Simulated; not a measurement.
# Settings and their price: Cu3Au-type ZrHg3, size series (32 atoms)

The cell holds 32 atoms: 8 Zr and 24 Hg. Its edges and angles: a = 8.730 Å, b = 8.730 Å, c = 8.730 Å, α = 90.0°, β = 90.0°, γ = 90.0°. It derives from ZrHg3 (Cu3Au-type), repeated 2×2×2. Cu3Au-type ZrHg3 (cell 4.365, 4.365, 4.365, 90, 90, 90), 2 x 2 x 2 conventional cells; every coordinate displaced by a Gaussian of 0.03 Å.

Geometry: as built.

Reference run: Kohn-Sham DFT, PBE, PAW (set soft_2), plane waves, cutoff 750 eV, k-mesh 2×2×2, methfessel-paxton smearing of 0.15 eV.

* r.m.s. force component: 0.1361 eV/Å
* spacing of highest filled and lowest empty level: 0.0135 eV
* SCF cycles: 7
* time: 92 s on 4 threads of Arm Neoverse V1, shared host

Variants, in no order:
A. support functions high
B. support functions medium, spacing 0.263 Å (grid laid 0.243 Å)
C. support functions medium, spacing 0.183 Å (grid laid 0.182 Å)

**Question.** Rank the variants by how far their forces lie from the reference's, least first.

A, C, B.

```csv
variant,"Δ force, r.m.s. (meV/Å)",share of r.m.s. force (%),time over the reference's
A. support functions high,0.255,0.187,11
"C. support functions medium, spacing 0.183 Å (grid laid 0.182 Å)",0.531,0.390,1.3
"B. support functions medium, spacing 0.263 Å (grid laid 0.243 Å)",2.85,2.09,1.2
```

[Logs are printed without paths, hosts, clocks, repeated set-up lines and the standing remarks that a program may print on its own settings, such as how far it seeks lower states.]

[Hosts, paths, dates, database ids (printed as entryN), source tags and the programs' standing remarks are cut or masked in the printed files.]
